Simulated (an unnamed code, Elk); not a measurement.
## ScF (model structure): what the settings do to the optical spectrum

Settings are changed, step by step, from a base run on ScF (model structure). The cell was made here by substitution or stacking, whether or not such a phase is known. It was built so: All Cl replaced by F and Y replaced by Sc in the R-3m structure of YCl. The cell is first relaxed with the unnamed code.

Calculated with Elk 11.2.3 (patched build); DFT, PBE, all-electron APW+lo, Dirac cores, scalar-relativistic bands, independent-particle optical response without local fields.

## (1) Starting point

The structure is trigonal, space group R-3m (No. 166). Conventional cell: a = 3.001 Å, b = 3.001 Å, c = 22.011 Å, α = 90.00°, β = 90.00°, γ = 120.00°. Nearest to Sc lie 3 F at 2.20 Å. F has 3 Sc at 2.20 Å nearest. All Cl replaced by F and Y replaced by Sc in the R-3m structure of YCl. Farther neighbours and most contacts between anions are not listed.

Structure file:

```cif
data_structure
_symmetry_space_group_name_H-M 'P 1'
_symmetry_Int_Tables_number 1
_cell_length_a 7.5386
_cell_length_b 7.5386
_cell_length_c 7.5386
_cell_angle_alpha 22.958
_cell_angle_beta 22.958
_cell_angle_gamma 22.958
_cell_volume 57.21
loop_
_atom_site_label
_atom_site_type_symbol
_atom_site_fract_x
_atom_site_fract_y
_atom_site_fract_z
_atom_site_occupancy
Sc1 Sc 0.78317 0.78317 0.78317 1
Sc2 Sc 0.21683 0.21683 0.21683 1
F3 F 0.61170 0.61170 0.61170 1
F4 F 0.38830 0.38830 0.38830 1
```

## (2) Relaxation

The structure was built or cut out here, so it is relaxed before any spectrum is computed.

This step: DFT, PBE, plane-wave PAW, default files, scalar-relativistic, relaxation (unnamed code).

The input, input.yaml:

```yaml
crystal:
  lattice:
    - [1.5002774827, 0.8661856085, 7.33685788]
    - [-1.5002774827, 0.8661856085, 7.33685788]
    - [0.0, -1.7323712169, 7.33685788]
  atoms:
    - { symbol: Sc, position: [0.78317, 0.78317, 0.78317] }
    - { symbol: Sc, position: [0.21683, 0.21683, 0.21683] }
    - { symbol: F, position: [0.6117, 0.6117, 0.6117] }
    - { symbol: F, position: [0.3883, 0.3883, 0.3883] }
kpoints:
  mp_grid: { grid: [9, 9, 9] }
scf:
  occupations: { method: fermi_dirac, width: 0.05 }
hamiltonian:
  xc: pbe
output:
  forces: true
  stress: true
relax:
  f_tol: 0.02
  max_steps: 50
  cell: {}
```

Started as:

```sh
$ dft run input.yaml --threads 2 --pin off --max-ram 5120MiB --backend cpu --events-out ev --progress --plain --runs-dir out
```

Numbers of over 12 decimals in the logs are rounded to 6 here.

The log of the run:

```text
[...]
cell:  # Å, volume = 68.7983 Å³
    - [1.658486, 0.957527, 7.220442]
    - [-1.658486, 0.957527, 7.220442]
    - [0, -1.915054, 7.220442]
  atoms:
    - { symbol: Sc, position: [0.774491, 0.774491, 0.774491] }
    - { symbol: Sc, position: [0.225509, 0.225509, 0.225509] }
    - { symbol: F, position: [0.608730, 0.608730, 0.608730] }
    - { symbol: F, position: [0.391270, 0.391270, 0.391270] }
[key lines of the parts left out:]
SCF converged after 5 iterations
Free energy (F): -5892.668306 eV
Fermi energy:    8.473166 eV
P = ⅓ Tr σ = 0.0082 GPa (0.082 kbar)
```

The job ended after 38 s (2 threads of Intel Xeon Platinum 8488C (Sapphire Rapids), shared host; peak memory 0.48 GiB).

Relaxation path:

| step | energy less that of the first step (eV) | largest force component (eV/Å) | pressure (GPa) | volume (Å³) |
| --- | --- | --- | --- | --- |
| 1 | 0.0000 | 3.3570 | 14.70 | 57.21 |
| 2 | -0.9380 | 0.4801 | 3.17 | 64.91 |
| 3 | -1.0360 | 0.3141 | 1.46 | 67.25 |
| 4 | -1.0759 | 0.0905 | 0.62 | 66.93 |
| 5 | -1.0819 | 0.0387 | 0.33 | 66.36 |
| 6 | -1.0812 | 0.0633 | -0.59 | 66.60 |
| 7 | -1.0824 | 0.0108 | 0.01 | 66.39 |
| 8 | -1.0835 | 0.0049 | 0.00 | 66.08 |
| 9* | -1.1695 | 0.0014 | 1.94 | 66.08 |
| 10 | -1.1803 | 0.0163 | 0.31 | 67.85 |
| 11 | -1.1793 | 0.0030 | 0.02 | 68.36 |
| 12 | -1.1786 | 0.0021 | -0.01 | 68.60 |
| 13* | -1.1860 | 0.0024 | 0.04 | 68.60 |
| 14 | -1.1856 | 0.0027 | 0.00 | 68.80 |
| 15* | -1.1861 | 0.0027 | 0.01 | 68.80 |

Relaxation steps marked * repeat the geometry before them on a plane-wave basis chosen anew for their cell, so energy and pressure can jump there. Relaxation step 6 was tried and not accepted.

The run keeps the 12 symmetry operations that it works with, so distortions that break them were not tested.

| conventional cell, symmetrised | before | after | change |
| --- | --- | --- | --- |
| a (Å) | 3.001 | 3.317 | +10.5 % |
| b (Å) | 3.001 | 3.317 | +10.5 % |
| c (Å) | 22.011 | 21.661 | -1.6 % |
| volume (Å³/atom) | 14.30 | 17.20 | +20.3 % |

The atoms that moved most (Å, as changes of fractional coordinates times the final cell):

| atom | dx | dy | dz | length |
| --- | --- | --- | --- | --- |
| Sc1 | 0.000 | 0.000 | -0.188 | 0.188 |
| Sc2 | 0.000 | 0.000 | 0.188 | 0.188 |
| F4 | 0.000 | 0.000 | 0.064 | 0.064 |
| F3 | 0.000 | 0.000 | -0.064 | 0.064 |

The relaxed structure:

```xyz
4
Lattice="1.6585 0.9575 7.2204 -1.6585 0.9575 7.2204 0.0000 -1.9151 7.2204" Properties=species:S:1:pos:R:3 pbc="T T T"
Sc    0.0000    0.0000   16.7765
Sc    0.0000    0.0000    4.8848
F     0.0000    0.0000   13.1859
F     0.0000    0.0000    8.4754
```

The relaxation ends with a largest force component of 0.0027 eV/Å and a pressure of 0.01 GPa.

## (3) Ground state

The self-consistent density comes first; it also tells whether there is a gap, which decides the occupations and the need for a Drude term.

This step: DFT, PBE, all-electron APW+lo, Dirac cores, scalar-relativistic bands, ground state (Elk 11.2.3 (patched build)).

The input, elk.in:

```
tasks
  0
  120

xctype
  20

nempty
  8

lorbcnd
  .true.

rgkmax
  7.0

swidth
  0.0018375

maxscl
  100

epsengy
  1e-05

sppath
  './'

avec
  3.134083709129 1.809464073160 13.644657173117
  -3.134083709129 1.809464073160 13.644657173117
  0.000000000000 -3.618928146226 13.644657173130

atoms
  2
  'Sc.in'
  2
  0.774490986300 0.774490986300 0.774490986300   0.000 0.000 0.000
  0.225509013700 0.225509013700 0.225509013700   0.000 0.000 0.000
  'F.in'
  2
  0.608730220500 0.608730220500 0.608730220500   0.000 0.000 0.000
  0.391269779500 0.391269779500 0.391269779500   0.000 0.000 0.000

ngridk
  7 7 7

vkloff
  0.2500 0.5000 0.6250
```

Started as:

```sh
$ OMP_NUM_THREADS=2 elk
```

The log of the run:

```text
┌─────────────────────────┐
│ Elk code version 11.2.3 │
└─────────────────────────┘

All units are atomic (Hartree, Bohr, etc.)

┌─────────────────────────────────────────────────┐
│ Ground-state run starting from atomic densities │
└─────────────────────────────────────────────────┘

Lattice vectors :
   3.134083709       1.809464073       13.64465717
  -3.134083709       1.809464073       13.64465717
   0.000000000      -3.618928146       13.64465717

Reciprocal lattice vectors :
   1.002395898      0.5787335415      0.1534956193
[...]
valence                     :    36.00000000
 interstitial                :    4.668710037
 muffin-tins (core leakage)
  species : 1 (Sc)
[...]
species : 2 (F)
   atom 1                    :    8.817700137     ( -0.2897945661E-06)
   atom 2                    :    8.817700137     ( -0.2897945661E-06)
 total in muffin-tins        :    55.33128996
 total calculated charge     :    59.99872829
 total charge                :    60.00000000
 error                       :   0.1271713200E-02

┌──────────────────────────────┐
│ Self-consistent loop stopped │
└──────────────────────────────┘

Wrote STATE.OUT
[key lines of the parts left out:]
total energy                :     -1728.4331916943
```

Numbers from this step:

| Quantity | Value |
| --- | --- |
| total energy | -1728 Ha |
| Fermi energy | 5.192 eV |
| DOS at the Fermi level | 6.666 states/eV/cell |

There are states at the Fermi level within the smearing, so the occupations stay smeared and the carriers get a Drude term.

## (4) Independent particles

With the density converged, the vertical transitions are summed over the zone.

This step: DFT, PBE, all-electron APW+lo, Dirac cores, scalar-relativistic bands, independent-particle optical response without local fields (Elk 11.2.3 (patched build)).

elk.in, as its differences from that of step 3:

```diff
@@ -1,4 +1,10 @@
 tasks
-  0
-  120
+  121
+
+optcomp
+  1 1
+  3 3
+
+intraband
+  .true.
 
@@ -17,9 +23,7 @@
 swidth
-  0.0018375
+  0.0036749
 
-maxscl
-  100
-
-epsengy
-  1e-05
+wplot
+  400 100 0
+  0.0 0.73499
```

Started as:

```sh
$ OMP_NUM_THREADS=2 elk
```

The log of the run:

```text
┌─────────────────────────────────┐
│ Elk code version 11.2.3 started │
└─────────────────────────────────┘

Info(readinput): the functional depends on the density's gradient
 muffin-tin radial points multiplied by    2.00000
 (not where nrmtscf is given)

┌────────────────────┐
│ Current task : 121 │
└────────────────────┘
Info(checkmt): changed muffin-tin radius of species 1 (Sc) from   2.4000 to   2.2393
Info(checkmt): changed muffin-tin radius of species 2 (F) from   2.0000 to   1.8661

Info(findsymcrys): atomic basis shift (lattice) :
  0.5000000000      0.5000000000      0.5000000000
See GEOMETRY.OUT for new atomic positions

Info(dielectric):
 dielectric tensor written to EPSILON_ij.OUT
 optical conductivity written to SIGMA_ij.OUT
 plasma frequency written to PLASMA_ij.OUT
 for components
  i = 1, j = 1
  i = 3, j = 3

┌──────────────────┐
│ Elk code stopped │
└──────────────────┘
```

Read-outs, printed or worked out from the files:

* centre of weight of the strongest loss peak in the window: 12.73 eV
* Drude plasma energy, first axis: 2.196 eV

The Im ε has structure finer than the step of the table below, so its rows give means over 0.5 eV, whole bins alone (the curve runs from 0.300 to 20.0 eV). Peaks (eV: height): E ∥ x 2.05: 8.72, 3.10: 6.82, 5.15: 4.30, 10.00: 2.88; E ∥ z 1.95: 8.74, 3.10: 7.73, 9.95: 2.81.

Sum at mesh points, not converged in k. The Im ε by photon energy; means over each step:

| photon energy (eV) | E ∥ x | E ∥ z |
| --- | --- | --- |
| 1.0 | 1.45 | 2.44 |
| 1.5 | 2.41 | 6.99 |
| 2.0 | 6.81 | 7.86 |
| 2.5 | 5.33 | 6.41 |
| 3.0 | 6.25 | 7.23 |
| 3.5 | 4.35 | 5.61 |
| 4.0 | 3.48 | 4.00 |
| 4.5 | 3.22 | 2.52 |
| 5.0 | 4.04 | 1.83 |
| 5.5 | 3.15 | 1.58 |
| 6.0 | 1.96 | 1.78 |
| 6.5 | 1.11 | 1.67 |
| 7.0 | 1.09 | 1.11 |
| 7.5 | 1.97 | 1.43 |
| 8.0 | 1.73 | 1.47 |
| 8.5 | 1.89 | 1.26 |
| 9.0 | 2.24 | 1.62 |
| 9.5 | 2.18 | 2.46 |
| 10.0 | 2.76 | 2.64 |
| 10.5 | 2.32 | 2.31 |
| 11.0 | 2.20 | 2.24 |
| 11.5 | 1.28 | 1.42 |
| 12.0 | 0.830 | 0.922 |
| 12.5 | 0.621 | 0.668 |
| 13.0 | 0.514 | 0.504 |
| 13.5 | 0.388 | 0.453 |
| 14.0 | 0.439 | 0.500 |
| 14.5 | 0.467 | 0.485 |
| 15.0 | 0.472 | 0.477 |
| 15.5 | 0.467 | 0.470 |
| 16.0 | 0.466 | 0.493 |
| 16.5 | 0.467 | 0.487 |
| 17.0 | 0.479 | 0.490 |
| 17.5 | 0.529 | 0.559 |
| 18.0 | 0.528 | 0.546 |
| 18.5 | 0.521 | 0.521 |
| 19.0 | 0.488 | 0.444 |
| 19.5 | 0.357 | 0.363 |

## (5) Broadening, 0.5 eV

In Elk the same width broadens the lines, damps the carriers and smears the Fermi surface, so the Drude weight can move with it.

elk.in, as its differences from that of step 4:

```diff
@@ -23,3 +23,3 @@
 swidth
-  0.0036749
+  0.0183747
```

Started as:

```sh
$ OMP_NUM_THREADS=2 elk
```

The log of the run:

```text
┌─────────────────────────────────┐
│ Elk code version 11.2.3 started │
└─────────────────────────────────┘

Info(readinput): the functional depends on the density's gradient
 muffin-tin radial points multiplied by    2.00000
 (not where nrmtscf is given)

┌────────────────────┐
│ Current task : 121 │
└────────────────────┘
Info(checkmt): changed muffin-tin radius of species 1 (Sc) from   2.4000 to   2.2393
Info(checkmt): changed muffin-tin radius of species 2 (F) from   2.0000 to   1.8661

Info(findsymcrys): atomic basis shift (lattice) :
  0.5000000000      0.5000000000      0.5000000000
See GEOMETRY.OUT for new atomic positions

Info(dielectric):
 dielectric tensor written to EPSILON_ij.OUT
 optical conductivity written to SIGMA_ij.OUT
 plasma frequency written to PLASMA_ij.OUT
 for components
  i = 1, j = 1
  i = 3, j = 3

┌──────────────────┐
│ Elk code stopped │
└──────────────────┘
```

This step gave:

```
centre of weight of the strongest loss peak in the window : 12.82 eV
Drude plasma energy, first axis                           : 2.227 eV
```

The Im ε, E ∥ x has structure finer than the step of the table below, so its rows give means over 0.5 eV, whole bins alone (the curve runs from 0.300 to 20.0 eV). Peaks (eV: height): base run 2.05: 8.72, 3.10: 6.82, 5.15: 4.30, 10.00: 2.88; broadening, 0.5 eV 2.25: 4.92, 10.00: 2.24.

The runs together, line E ∥ x. Im ε, E ∥ x against photon energy; means over each step:

| photon energy (eV) | base run | broadening, 0.5 eV |
| --- | --- | --- |
| 1.0 | 1.45 | 4.43 |
| 1.5 | 2.41 | 3.58 |
| 2.0 | 6.81 | 4.65 |
| 2.5 | 5.33 | 4.88 |
| 3.0 | 6.25 | 4.81 |
| 3.5 | 4.35 | 4.13 |
| 4.0 | 3.48 | 3.48 |
| 4.5 | 3.22 | 3.29 |
| 5.0 | 4.04 | 3.27 |
| 5.5 | 3.15 | 2.82 |
| 6.0 | 1.96 | 2.11 |
| 6.5 | 1.11 | 1.61 |
| 7.0 | 1.09 | 1.54 |
| 7.5 | 1.97 | 1.74 |
| 8.0 | 1.73 | 1.80 |
| 8.5 | 1.89 | 1.90 |
| 9.0 | 2.24 | 2.03 |
| 9.5 | 2.18 | 2.12 |
| 10.0 | 2.76 | 2.22 |
| 10.5 | 2.32 | 2.08 |
| 11.0 | 2.20 | 1.81 |
| 11.5 | 1.28 | 1.37 |
| 12.0 | 0.830 | 1.00 |
| 12.5 | 0.621 | 0.775 |
| 13.0 | 0.514 | 0.634 |
| 13.5 | 0.388 | 0.544 |
| 14.0 | 0.439 | 0.517 |
| 14.5 | 0.467 | 0.514 |
| 15.0 | 0.472 | 0.510 |
| 15.5 | 0.467 | 0.500 |
| 16.0 | 0.466 | 0.496 |
| 16.5 | 0.467 | 0.496 |
| 17.0 | 0.479 | 0.501 |
| 17.5 | 0.529 | 0.516 |
| 18.0 | 0.528 | 0.518 |
| 18.5 | 0.521 | 0.503 |
| 19.0 | 0.488 | 0.467 |
| 19.5 | 0.357 | 0.410 |

The Drude plasma energy along the first axis goes from 2.20 to 2.23 eV and the centre of weight of the strongest loss peak goes from 12.7 to 12.8 eV.

## (6) Results

| Quantity | Value |
| --- | --- |
| Drude plasma energy, first axis | 2.20 eV |
| centre of weight of the strongest loss peak in the window, first axis | 12.7 eV |

In words: The Drude plasma energy along the first axis moves in “broadening, 0.5 eV” (+1 %). Along x the bare Drude plasma energy is 2.2 eV; Re ε first rises through zero at 0.92 eV, far lower, because interband transitions screen the carriers. The carriers' damping of 0.1 eV is typed, not computed; at 0.8 eV the carriers give 48 % of Im ε along the first axis; the rest comes from the sum over bands, which at low energy also holds close bands and the noise of the mesh. The cell grew by 20 % in the relaxation, which can come from the guessed start or, where layers or molecules are weakly bound, from the missing dispersion term; a larger cell lowers ε. In the base run the sum runs over mesh points 0.32 Å⁻¹ apart with no interpolation, so peaks are partly noise of the mesh, and the Drude plasma energy, a sum over the Fermi surface, isn't converged. Besides steps told in other documents, this task had 3 runs with a known fault of program or setting; those not told in a step above aren't shown.

[Machine, clock and banner lines and Python warnings are left out of the logs.]

[Logs are printed without paths, hosts, clocks, repeated set-up lines and the standing remarks that a program may print on its own settings, such as how far it seeks lower states.]

[Hosts, paths, dates, database ids (printed as entryN), source tags and the programs' standing remarks are cut or masked in the printed files.]
